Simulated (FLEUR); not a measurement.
# Collinear magnetic orders of CaNi5 with FLEUR, part 3 of 3

Wanted: the moments of CaNi5 and the energy of each order that was tried.

FLEUR MaX-R8.1; PBE; all-electron FLAPW, Dirac cores, scalar-relativistic bands.

So far. Step 4 (Start 3: ferri ++++-): It lies level with the first start, and its largest moment is 0.443 μB against 0.443 μB. Step 5 (Order 4, typed as no spin polarisation): It lies 3.53 meV a seeded atom over the first start.

## Step 6: A faulty input

An input with a fault is tried, to see how the program answers.

File inp.xml:

```
<?xml version="1.0" encoding="UTF-8" standalone="no"?>
<fleurInput fleurInputVersion="0.39">
   <comment>
      CaNi5
   </comment>
   <calculationSetup>
      <cutoffs Kmax="3.71" Gmax="11.1" GmaxXC="11.1" numbands="0"/>
      <scfLoop itmax="75" minDistance="0.00002" maxIterBroyd="15" imix="Anderson" alpha="0.05" precondParam="0.0" spinf="2.0" sdNocoIR="T"/>
      <coreElectrons ctail="T" frcor="F" kcrel="0" coretail_lmax="0"/>
      <xcFunctional name="pbe" relativisticCorrections="F"/>
      <magnetism jspins="2"/>
      <soc l_soc="F" theta="0.0" phi="0.0" spav="F"/>
      <expertModes spex="0" secvar="F"/>
      <geometryOptimization l_f="F" forcealpha="1.0" forcemix="BFGS" epsdisp="0.00001" epsforce="0.00001"/>
      <ldaU l_linMix="F" mixParam="0.05" spinf="1.0"/>
   </calculationSetup>
   <cell>
      <bzIntegration valenceElectrons="100.0" mode="hist" fermiSmearingEnergy="0.00293995">
         <kPointListSelection listName="default-1"/>
         <xi:include xmlns:xi="http://www.w3.org/2001/XInclude" href="kpts.xml"> </xi:include>
      </bzIntegration>
      <xi:include xmlns:xi="http://www.w3.org/2001/XInclude" href="sym.xml"> </xi:include>
      <bulkLattice scale="1.0">
         <bravaisMatrix>
            <row-1>    9.2122926460208294     0.0000000000377945     0.0000000000000000</row-1>
            <row-2>   -4.6061463230387609     7.9780794585205603     0.0000000000000000</row-2>
            <row-3>    0.0000000000000000     0.0000000000000000     7.3606117188989497</row-3>
         </bravaisMatrix>
      </bulkLattice>
   </cell>
   <atomSpecies>
      <species name="Calcium (Ca)" element="Ca" atomicNumber="20">
         <mtSphere radius="2.8" gridPoints="925" logIncrement="0.013"/>
         <atomicCutoffs lmax="10" lnonsphr="8"/>
         <electronConfig flipSpins="F">
            <coreConfig>(1s1/2) (2s1/2) (2p1/2) (2p3/2)</coreConfig>
            <valenceConfig>(3s1/2) (3p1/2) (3p3/2) (4s1/2)</valenceConfig>
         </electronConfig>
         <energyParameters s="4" p="4" d="3" f="4"/>
      </species>
      <species name="Nickel (Ni1.001" element="Ni" atomicNumber="28">
         <mtSphere radius="2.21" gridPoints="731" logIncrement="0.017"/>
         <atomicCutoffs lmax="8" lnonsphr="6"/>
         <electronConfig flipSpins="F">
            <coreConfig>(1s1/2) (2s1/2) (2p1/2) (2p3/2)</coreConfig>
            <valenceConfig>(3s1/2) (3p1/2) (3p3/2) (4s1/2) (3d3/2) (3d5/2)</valenceConfig>
            <stateOccupation state="(3d3/2)" spinUp="1.6" spinDown="1.6"/>
            <stateOccupation state="(3d5/2)" spinUp="2.9005" spinDown="1.8995"/>
         </electronConfig>
         <energyParameters s="4" p="4" d="3" f="4"/>
      </species>
   </atomSpecies>
   <atomGroups>
      <atomGroup species="Calcium (Ca)">
         <relPos label="                   1">.0000000000 .0000000000 .0000000000</relPos>
         <force calculate="T" relaxXYZ="TTT"/>
      </atomGroup>
      <atomGroup species="Nickel (Ni1.001">
         <relPos label="                   2">1.000/2.000 .0000000000 1.000/2.000</relPos>
         <relPos label="                   3">1.000/2.000 1.000/2.000 1.000/2.000</relPos>
         <relPos label="                   4">.0000000000 1.000/2.000 1.000/2.000</relPos>
         <force calculate="T" relaxXYZ="TTT"/>
      </atomGroup>
      <atomGroup species="Nickel (Ni1.001">
         <relPos label="                   5">1.000/3.000 -1.000/3.000 .0000000000</relPos>
         <relPos label="                   6">-1.000/3.000 1.000/3.000 .0000000000</relPos>
         <force calculate="T" relaxXYZ="TTT"/>
      </atomGroup>
   </atomGroups>
   <output dos="F" band="F" slice="F">
      <bandDOS minEnergy="-.5*Htr" maxEnergy="0.5*Htr" sigma="0.015" storeEVData="T"/>
      <plotting iplot="0" polar="F">
         <plot TwoD="T" vec1="  1.0  0.0  0.0" vec2="  0.0  1.0  0.0" vec3="  0.0  0.0  1.0" zero="  0.0  0.0  0.0" file="plot"/>
      </plotting>
      <moessbauerParams electricFieldGradient="F" isomerShift="F" coreHyperfine="F" valenceHyperfine="F"/>
   </output>
</fleurInput>
```

File crystal.txt:

```
CaNi5
&input film=F cartesian=F /
4.87493532851  0.00000000002  0.00000000000
-2.43746766427  4.22181783628  0.00000000000
0.00000000000  0.00000000000  3.89506798000
1.8897261246
1.0 1.0 1.0

6
20 0.00000000000  0.00000000000  0.00000000000
28 0.50000000000  0.00000000000  0.50000000000 : 1.001
28 0.50000000000  0.50000000000  0.50000000000 : 1.001
28 0.00000000000  0.50000000000  0.50000000000 : 1.001
28 0.33333333333  0.66666666667  0.00000000000 : 1.001
28 0.66666666667  0.33333333333  0.00000000000 : 1.001

&kpt div1=8 div2=8 div3=8 gamma=T /
```

On the command line:

```sh
$ OMP_NUM_THREADS=1 inpgen -f crystal.txt > inpgen.log  # inp.xml is then edited as shown
$ OMP_NUM_THREADS=1 mpirun -n 4 fleur_MPI > fleur.log
```

Output:

```text
[banner, memory and clock lines left out]
Welcome to FLEUR        (www.flapw.de)
      MaX-Release 8.1          (www.max-centre.eu)

 ========== k-point set info ==========
 Selected k-point list: default-1
 k-point list type: mesh
 0 x 0 x 0
 Number of k points: 52

 [... set-up left out ...]
 Iteration:     1   Distance:     331.23236122 me/bohr^3
 Iteration:     2   Distance:     297.64841534 me/bohr^3
 Iteration:     3   Distance:     158.22976945 me/bohr^3
 Iteration:     4   Distance:     123.05238372 me/bohr^3
 Iteration:     5   Distance:     103.15907507 me/bohr^3
 Iteration:     6   Distance:      55.43085369 me/bohr^3
 Iteration:     7   Distance:      36.21138979 me/bohr^3
 Iteration:     8   Distance:      11.66111997 me/bohr^3
 Iteration:     9   Distance:      10.89291467 me/bohr^3
 Iteration:    10   Distance:       3.10874068 me/bohr^3
 Iteration:    11   Distance:       3.11982523 me/bohr^3
 Iteration:    12   Distance:       1.19275930 me/bohr^3
 Iteration:    13   Distance:       0.61504681 me/bohr^3
 Iteration:    14   Distance:       0.32948912 me/bohr^3
[... lines left out ...]
 Iteration:    21   Distance:       0.00115698 me/bohr^3
 Iteration:    22   Distance:       0.00050099 me/bohr^3
 Iteration:    23   Distance:       0.00045835 me/bohr^3
 Iteration:    24   Distance:       0.00012735 me/bohr^3
 Iteration:    25   Distance:       0.00002806 me/bohr^3
 Iteration:    26   Distance:       0.00002220 me/bohr^3
 Iteration:    27   Distance:       0.00000638 me/bohr^3

 ********************************************************************
 Run finished successfully
 Stop message:
   all done
 ********************************************************************

--- out.xml (last complete iteration) ---
<iteration numberForCurrentRun="   27" overallNumber="   27">
         [... left out ...]
         <bandgap value="0.0000001518" units="eV"/>
         <sumValenceSingleParticleEnergies value="-38.5083327562" units="Htr"/>
         <FermiEnergy value="0.9461317729" units="Htr"/>
         [... left out ...]
         <magneticMomentsInMTSpheres units="muBohr">
            <globalMagMoment atomType="1" vec="0.00000   0.00000   0.00000"/>
            <globalMagMoment atomType="2" vec="0.00000   0.00000   0.00000"/>
            <globalMagMoment atomType="3" vec="0.00000   0.00000   0.00000"/>
         </magneticMomentsInMTSpheres>
         [... left out ...]
         <totalEnergy value="    -8126.7256657333" units="Htr">
            <sumOfEigenvalues value="    -4841.9470267097">
               <coreElectrons value="-4803.4386939535"/>
               <valenceElectrons value="-38.5083327562"/>
            </sumOfEigenvalues>
         [... left out ...]
            <freeEnergy value="-8126.7273921124"/>
            <extrapolationTo0K value="-8126.7265289228"/>
         </totalEnergy>
         <densityConvergence units="me/bohr^3">
            <chargeDensity spin="1" distance="0.0000042154"/>
            <chargeDensity spin="2" distance="0.0000043122"/>
            <overallChargeDensity distance="0.0000063791"/>
            <spinDensity distance="0.0000056601"/>
         </densityConvergence>
      </iteration>
```

Elapsed: 61 s, on 4 MPI ranks of Intel Xeon 6975P-C (Granite Rapids), shared host; peak memory 0.37 GiB.

The run converged, but its input is faulty, so its numbers are not to be trusted.

The fault in the input: semicore states without local orbitals.

The two runs compared:

| quantity | this run | first run | difference |
| --- | --- | --- | --- |
| largest moment (μB) | 0 | 0.44253 | -0.443 |
| magnetization (μB) | 0 | 1.9348 | -1.93 |
| free energy (eV) | -221139.52 | -225434.82 | 4295 |

The two runs differ clearly in the largest moment: 0 μB against 0.443 μB.

Semicore states counted as valence have no basis functions without local orbitals, so their electrons fill higher states.

## Step 7: The states side by side

Free energies are divided by the number of seeded atoms.

Orders:

| start | final state | typed order kept | energy over the lowest (meV a seeded atom) | largest sphere moment (μB) | net moment (μB a primitive cell) | mesh matched | CPU time (s) |
| --- | --- | --- | --- | --- | --- | --- | --- |
| ferro +++++ | ferromagnetic | yes | 0 | 0.4425 | 1.935 | yes | 338.5 |
| ferri ++-+- | non-magnetic | no | 3.524 | 0 | 0 | yes | 2221 |
| ferri ++++- | ferromagnetic | no | 0 | 0.4425 | 1.935 | yes | 701 |
| no spin polarisation | non-magnetic | - | 3.525 | 0 | 0 | yes | 118.3 |

## Step 8: Summary of results

* lowest state found: ferromagnetic (typed ferri ++++-)
* largest site spin moment: 0.443 μB
* next finished state: non-magnetic, 3.52 meV a seeded atom higher
* energy gained by spin polarisation: 3.53 meV a seeded atom

What this shows: The lowest state found is ferromagnetic, reached from the start ferri ++++-, with moments up to 0.443 μB. Spin polarisation gains little, as in a weak itinerant magnet. 2 starts left the typed pattern (a sign turned, or a seeded moment died or shrank under 0.15 μB), so such an energy belongs to the state reached, not the one typed. Only 4 starts were tried; other patterns of signs, canted and longer-period orders were not. With 5 seeded atoms in the first cell, sign patterns within that cell may remain untried.

[Logs and program files are shortened in this print: banners, set-up blocks, solver, clock and traceback lines can be left out without a mark of their own.]

[Logs are printed without paths, hosts, clocks, repeated set-up lines and the standing remarks that a program may print on its own settings, such as how far it seeks lower states.]

[Hosts, paths, dates, database ids (printed as entryN), source tags and the programs' standing remarks are cut or masked in the printed files.]

[Where a cell is said to come from a database of computed structures, the database is the Materials Project.]
